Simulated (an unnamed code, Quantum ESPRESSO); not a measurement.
# Te2Au (P-3m1): zone-centre phonons, part 3 of 3

Which modes does Te2Au (P-3m1) have at the zone centre?

Quantum ESPRESSO 7.5; DFT LDA, scalar-relativistic, plane waves, GBRV ultrasoft pseudopotentials.

So far, highest optical zone-centre mode (no LO-TO term) (cm⁻¹): step 6 (zone-centre analysis) 147; step 7 (ASR simple) 147.

## 9. The same in the unnamed code

The same cell goes through another code, with its own cutoff. The potentials differ. Its k mesh is centred on Γ.

This step: DFT LDA, scalar-relativistic, plane waves, PseudoDojo norm-conserving pseudopotentials (unnamed code).

input.yaml reads:

```yaml
crystal:
  lattice:
    - [3.5778343613, -2.065663808, 0.0014785658]
    - [3.5778343613, 2.065663808, 0.0014785658]
    - [-0.0020913508, 0.0, 5.0606519112]
  atoms:
    - { symbol: Te, position: [0.6666666667, 0.6666666667, 0.2904152458] }
    - { symbol: Te, position: [0.3333333333, 0.3333333333, 0.7095847542] }
    - { symbol: Au, position: [0.0, 0.0, 0.0] }
kpoints:
  mp_grid: { grid: [8, 8, 6] }
hamiltonian:
  xc: lda
  pseudopotentials: { kind: nc, accuracy: standard }
scf:
  occupations: { method: cold, width: 0.27211 }
output:
  eigenvalues: true
phonons:
  method: dfpt
```

Run with:

```console
$ dft run input.yaml --threads 4 --pin off --max-ram 16384MiB --backend cpu --events-out ev --progress --plain --runs-dir out
```

Numbers of over 12 decimals in the logs are rounded to 6 here.

Log:

```text
Engine: dft, aarch64-unknown-linux-gnu
Pseudopotentials: kind: nc
Pseudopotential: Te, nc, valence charge 16, recommended cutoff 1120 eV (normal), Te.nc.paw (PseudoDojo's, or run here from an input of PseudoDojo's; its table is named by hamiltonian.pseudopotentials.accuracy)
Pseudopotential: Au, nc, valence charge 19, recommended cutoff 1034.032677 eV (normal), Au.nc.paw (PseudoDojo's, or run here from an input of PseudoDojo's; its table is named by hamiltonian.pseudopotentials.accuracy)
Functional definition: SPW92
  exchange = slater_x
  correlation = pw_c
Crystal: 3 atoms, lattice volume = 74.803 Å³
Basis set: ecut = 1120 eV, 6351 PW (Γ), exchange–correlation on 96×96×120 points (8 copies of the dense FFT grid, shifted against one another)
Bands: 31, of which v1, the nominal top of the filled ones, is band 26 counted from 1 (25 counted from 0)
Symmetry: 12 space group operations
k-points: 114 of 384 (irreducible under 2 space group operations, time reversal used)
Non-local potential: Te, projectors of the file, l = 0: 3, l = 1: 2, l = 2: 2, l = 3: 2
Non-local potential: Au, projectors of the file, l = 0: 2, l = 1: 2, l = 2: 2, l = 3: 1
Initial density: superposition of atomic densities (chi_scale 0.1, normalization cell, long waves kept (reshape's long-wave potential 0.01 eV rms))
Initial wavefunctions: pseudopotential atomic-orbital guess
Functional: x = slater, c = lda
SCF iter   1: F=—  HF=-9709.572140 eV  |F-HF|=—  |Δ(HF+E_count)|=         —  Δρ=1.26e-1  dr2=2.09e1  ethr=3.10e-3  ⟨swp⟩=7.1  Hψ=15495  notcnv=0
preconditioner: auto → Kerker (q_TF=auto, 2.560 Å⁻¹)  [metal: Δε(μ)=0.053 eV  Ē_g=8.902 eV  σ=0.272 eV  W_gap=0.13  n_scr=22 (ndim 8)  ℏωp=20.6 eV  f_vac=0.002  D(μ)=2.40/eV (n_scr^D=20)]
SCF iter   2: F=—  HF=-9706.041165 eV  |F-HF|=—  |Δ(HF+E_count)|=    3.53e0  S|Δr|=    0.00e0  Δρ=2.09e-2  dr2=3.57e-1  ethr=3.10e-3  ⟨swp⟩=3.9  Hψ=8705  notcnv=0  defer=43
SCF iter   3: F=—  HF=-9705.968601 eV  |F-HF|=—  |Δ(HF+E_count)|=   7.26e-2  S|Δr|=    0.00e0  Δρ=1.13e-2  dr2=1.23e-1  ethr=7.01e-4  ⟨swp⟩=1.0  Hψ=4446  notcnv=0  defer=43
SCF iter   4: F=—  HF=-9705.932341 eV  |F-HF|=—  |Δ(HF+E_count)|=   3.63e-2  S|Δr|=    0.00e0  Δρ=2.00e-3  dr2=6.97e-3  ethr=2.40e-4  ⟨swp⟩=2.4  Hψ=5215  notcnv=0  defer=43
SCF iter   5: F=—  HF=-9705.930752 eV  |F-HF|=—  |Δ(HF+E_count)|=   1.59e-3  S|Δr|=    0.00e0  Δρ=7.93e-4  dr2=5.54e-4  ethr=1.37e-5  ⟨swp⟩=2.0  Hψ=5590  notcnv=0  defer=43
SCF iter   6: F=—  HF=-9705.930628 eV  |F-HF|=—  |Δ(HF+E_count)|=   1.24e-4  S|Δr|=    0.00e0  Δρ=2.14e-4  dr2=4.73e-5  ethr=1.09e-6  ⟨swp⟩=2.2  Hψ=6688  notcnv=0  defer=45
SCF iter   7: F=—  HF=-9705.930615 eV  |F-HF|=—  |Δ(HF+E_count)|=   1.32e-5  S|Δr|=    0.00e0  Δρ=7.31e-5  dr2=4.98e-6  ethr=9.27e-8  ⟨swp⟩=2.1  Hψ=5951  notcnv=0  defer=45
SCF iter   8: F=—  HF=-9705.930400 eV  |F-HF|=—  |Δ(HF+E_count)|=   2.15e-4  S|Δr|=    0.00e0  Δρ=2.50e-5  dr2=6.19e-7  ethr=9.76e-9  ⟨swp⟩=2.1  Hψ=6028  notcnv=0  defer=45
SCF iter   9: F=—  HF=-9705.930400 eV  |F-HF|=—  |Δ(HF+E_count)|=   7.76e-8  S|Δr|=    0.00e0  Δρ=6.39e-6  dr2=3.78e-8  ethr=1.21e-9  ⟨swp⟩=2.8  Hψ=6353  notcnv=0  defer=45
SCF iter  10: F=—  HF=-9705.930400 eV  |F-HF|=—  |Δ(HF+E_count)|=  7.68e-10  S|Δr|=    0.00e0  Δρ=1.47e-6  dr2=1.72e-9  ethr=7.41e-11  ⟨swp⟩=2.8  Hψ=6102  notcnv=0  defer=45
SCF iter  11: F=—  HF=-9705.930400 eV  |F-HF|=—  |Δ(HF+E_count)|=  5.09e-11  S|Δr|=    0.00e0  Δρ=2.92e-7  dr2=6.32e-11  ethr=3.38e-12  ⟨swp⟩=2.2  Hψ=6290  notcnv=0  defer=45
SCF iter  12: F=-9705.930400 eV  HF=-9705.930400 eV  |F-HF|=1.82e-12  |Δ(HF+E_count)|=  3.64e-12  S|Δr|=    0.00e0  Δρ=6.60e-8  dr2=2.76e-12  ethr=1.00e-12  ⟨swp⟩=13.5  Hψ=23722  notcnv=0
SCF 1 converged in 12 iterations: F = -9705.930400 eV  dr2 = 2.76e-12
DFPT response loops at Γ: preconditioner auto → Kerker (q_TF=auto, 2.560 Å⁻¹) (partly filled bands, converged f_vac=0.007); β = 1.00, the filter's whole step (`scf.mixing.beta` (0.50) is not read by the response loops under this deck's `scf.mixing.preconditioner`; to damp them name `kerker` or `kerker_dos`, under which they read `scf.mixing.beta`, and type it under 1.00, their step now; both keys bind the ground state too); Broyden in place of MSR1
SCF converged after 12 iterations
Stability not checked: this state was not tested for a lower state beside it, because cold or Methfessel-Paxton smearing, or corrected tetrahedra, fill the levels in a way that the test cannot read (fill_not_monotonic; see scf.lower_state_search)
Free energy (F): -9705.930400 eV
Harris-Foulkes:  -9705.930400 eV  (|F-HF|=1.82e-12)
Internal energy: -9705.923940 eV  (E = F + TS)
E sigma→0 (E₀):  -9705.928246 eV
Entropy (-TS):   -0.006460 eV (-2.153 meV/atom)
Fermi energy:    13.353945 eV
--- Per-component energies (eV) ---
  E_band       = -749.111458
  E_kinetic    = 4247.965867
  E_local      = -6699.385475  (includes V_loc(G=0)·N_el)
  E_nonlocal   = -1512.198490
  E_hartree    = 2270.647863
  E_xc         = -2001.669983
  E_vxc        = -1326.789050  (∫ρ·V_xc dr)
  E_ewald      = -6011.283722
  E_smearing   = -0.006460  (= −TS)
  E_closure    = 0.000000  (closes the sum)
  Σ components = -9705.930400   (vs F -9705.930400, Δ=0.00e0)
--- Band table (eV; the first three rows and the last of 114) ---
  k-point 0: bands = [... 22 lower, 12.8930, 12.8930, 12.9651, 12.9651, 14.3391, 16.3116, 16.5342, 19.2448, ... 1 higher]
  k-point 1: bands = [... 22 lower, 12.2980, 12.2980, 13.6700, 13.6700, 13.7994, 16.0473, 17.3562, 18.9801, ... 1 higher]
  k-point 2: bands = [... 22 lower, 11.8549, 11.8549, 12.5349, 14.3978, 14.3978, 16.6359, 18.0932, 18.4066, ... 1 higher]
  k-point 113: bands = [... 22 lower, 9.0907, 11.6086, 12.3549, 12.6006, 13.7389, 17.4114, 18.0411, 20.0063, ... 1 higher]
--- Phonons (Γ-DFPT): 4 representative perturbations + reference, on 114 of 384 k-points (Σ response iterations 15) ---
  k mesh reduced under 2 symmetry operations, with k and −k counted as one. Each operation leaves every solved perturbation unchanged. A smaller set is not used because it would not reduce the number of displacements times k-points to solve
  ASR residual: 7.102e-5 → 0.000e0 eV/Å²; symmetrization residual: 1.576e-4 eV/Å²
  ASR residual per site (eV/Å²): 4.14e-5 4.14e-5 7.10e-5
  Γ frequencies (cm⁻¹): 0.00 0.00 0.00 42.67 42.67 125.68 130.38 130.38 145.02
  non-analytic LO–TO correction: not included (Born effective charges unavailable; polar crystals: no LO–TO splitting at Γ)
```

Elapsed: 1.7 min, on 4 threads of Arm Neoverse V2, shared host; peak memory 3.1 GiB.

This step gave:

- sum-rule residual before enforcement: 7.10e-5 eV/Å²
- highest optical zone-centre mode (no LO-TO term): 145.0 cm⁻¹
- lowest optical zone-centre mode: 42.67 cm⁻¹

## 10. The two compared: QE GBRV and the unnamed code, PseudoDojo

Numbers from this step:

```yaml
root_mean_square_difference: 6.68 cm⁻¹
largest_difference: 9.48 cm⁻¹
```

Frequencies side by side, by row:

```
q (reciprocal lattice)  mode  QE GBRV (cm⁻¹)  unnamed, PseudoDojo (cm⁻¹)
                 0 0 0     1               0                          0
                 0 0 0     2               0                          0
                 0 0 0     3               0                          0
                 0 0 0     4           52.15                      42.67
                 0 0 0     5           52.15                      42.67
                 0 0 0     6           130.5                      125.7
                 0 0 0     7           135.9                      130.4
                 0 0 0     8           135.9                      130.4
                 0 0 0     9           146.9                        145
```

At the zone centre the largest difference (acoustic modes at Γ apart) is 6 % of the highest mode, but 18 % of the mode at 52 cm⁻¹ on which it sits.

## 11. Cross-check with the unnamed code

The same cell goes through another code, with its own cutoff. It uses its own PAW datasets, so the potentials differ. Its k mesh is centred on Γ.

This step: DFT LDA, scalar-relativistic, plane waves, PAW (unnamed code).

input.yaml: that of step 9 with these lines changed.

```diff
@@ -13,3 +13,2 @@
   xc: lda
-  pseudopotentials: { kind: nc, accuracy: standard }
 scf:
```

Log:

```text
[...]
Crystal: 3 atoms, lattice volume = 74.803 Å³
Basis set: ecut = 420 eV, 1433 PW (Γ), exchange–correlation on 60×60×72 points (8 copies of the dense FFT grid, shifted against one another)
Bands: 31, of which v1, the nominal top of the filled ones, is band 26 counted from 1 (25 counted from 0)
Symmetry: 12 space group operations
k-points: 114 of 384 (irreducible under 2 space group operations, time reversal used)
[...]
SCF iter   1: F=—  HF=-26519.673248 eV  |F-HF|=—  |Δ(HF+E_count)|=         —  Δρ=5.50e-3  dr2=1.03e-2  ethr=1.77e-3  ⟨swp⟩=6.0  Hψ=14099  notcnv=0
[...]
SCF iter  11: F=-26519.668843 eV  HF=-26519.668843 eV  |F-HF|=1.46e-11  |Δ(HF+E_count)|=  1.09e-11  S|Δr|=    0.00e0  Δρ=3.64e-8  dr2=1.04e-12  ethr=1.00e-12  ⟨swp⟩=8.2  Hψ=16152  notcnv=0
SCF 1 converged in 11 iterations: F = -26519.668843 eV  dr2 = 1.04e-12
[...]
SCF converged after 11 iterations
[...]
Free energy (F): -26519.668843 eV
[...]
Internal energy: -26519.662421 eV  (E = F + TS)
E sigma→0 (E₀):  -26519.666702 eV
Entropy (-TS):   -0.006422 eV (-2.141 meV/atom)
Fermi energy:    13.093231 eV
[...]
--- Band table (eV; the first three rows and the last of 114) ---
  k-point 0: bands = [... 22 lower, 12.6325, 12.6325, 12.7036, 12.7036, 14.0777, 16.0613, 16.2687, 18.9803, ... 1 higher]
  k-point 1: bands = [... 22 lower, 12.0369, 12.0369, 13.4092, 13.4092, 13.5400, 15.7869, 17.0993, 18.7160, ... 1 higher]
  k-point 2: bands = [... 22 lower, 11.5940, 11.5940, 12.2762, 14.1376, 14.1376, 16.3743, 17.8394, 18.1428, ... 1 higher]
  k-point 113: bands = [... 22 lower, 8.8250, 11.3465, 12.0931, 12.3378, 13.4824, 17.1560, 17.7759, 19.7432, ... 1 higher]
[...]
ASR residual: 1.704e-4 → 0.000e0 eV/Å²; symmetrization residual: 2.695e-5 eV/Å²
  ASR residual per site (eV/Å²): 1.70e-4 1.70e-4 3.71e-5
  Γ frequencies (cm⁻¹): 0.00 0.00 0.00 42.88 42.88 125.91 130.63 130.63 145.27
[...]
```

Run time: 27 s. Hardware: 4 threads; peak memory 1.1 GiB; 1.7 min of CPU time.

Read from the output:

```
sum-rule residual before enforcement             : 1.70e-4 eV/Å²
highest optical zone-centre mode (no LO-TO term) : 145.3 cm⁻¹
lowest optical zone-centre mode                  : 42.88 cm⁻¹
```

## 12. The two compared: QE GBRV and the unnamed code, PAW

Numbers from this step:

```
root-mean-square difference : 6.48 cm⁻¹
largest difference          : 9.27 cm⁻¹
```

Frequencies side by side, by row:

```
q (reciprocal lattice)  mode  QE GBRV (cm⁻¹)  unnamed, PAW (cm⁻¹)
                 0 0 0     1               0                   0
                 0 0 0     2               0                   0
                 0 0 0     3               0                   0
                 0 0 0     4           52.15               42.88
                 0 0 0     5           52.15               42.88
                 0 0 0     6           130.5               125.9
                 0 0 0     7           135.9               130.6
                 0 0 0     8           135.9               130.6
                 0 0 0     9           146.9               145.3
```

At the zone centre the largest difference (acoustic modes at Γ apart) is 6 % of the highest mode, but 18 % of the mode at 52 cm⁻¹ on which it sits.

## 13. Outcome

```
space group after relaxation                                           : P-3m1
volume per atom                                                        : 24.9 Å³
highest optical zone-centre mode (no LO-TO term)                       : 146.9 cm⁻¹
lowest optical zone-centre mode                                        : 52.1 cm⁻¹
imaginary optical modes at the zone centre (no q mesh in this session) : none
largest difference from the unnamed code, PseudoDojo                             : 9.48 cm⁻¹
```

**Reading.** At the LDA level the optical modes of Te2Au (P-3m1) at the zone centre run from 52 to 147 cm⁻¹. Of the 6 optical modes, 3 are Raman active alone and 3 are infrared active alone; inversion symmetry keeps the two sets apart. QE GBRV and the unnamed code, PseudoDojo differ by 6.7 cm⁻¹ in the root mean square and by 9.5 cm⁻¹ at most, 6.5 % of the highest mode compared (acoustic modes at Γ left out); the two use different potentials, and the cell was not relaxed for the second set. QE GBRV and the unnamed code, PAW differ by 6.5 cm⁻¹ in the root mean square and by 9.3 cm⁻¹ at most, 6.3 % of the highest mode compared (acoustic modes at Γ left out); the two use different potentials, and the cell was not relaxed for the second set. These are harmonic frequencies at zero temperature: anharmonic shifts and linewidths and thermal expansion are left out. Spin-orbit coupling is left out, which can matter for the heavy elements here. In a metal the frequencies hang on the k mesh and the smearing, most of all near Kohn anomalies. The runs are without spin polarisation, although the cell has an odd electron count or an open d or f shell, so a magnetic state was not tested. The LDA runs differ in the fit of the correlation energy, Perdew-Zunger in some and Perdew-Wang in others.

[Host names and launcher messages were left out of these logs when they were recorded.]

[Logs are printed without paths, hosts, clocks, repeated set-up lines and the standing remarks that a program may print on its own settings, such as how far it seeks lower states.]

[Hosts, paths, dates, database ids (printed as entryN), source tags and the programs' standing remarks are cut or masked in the printed files.]
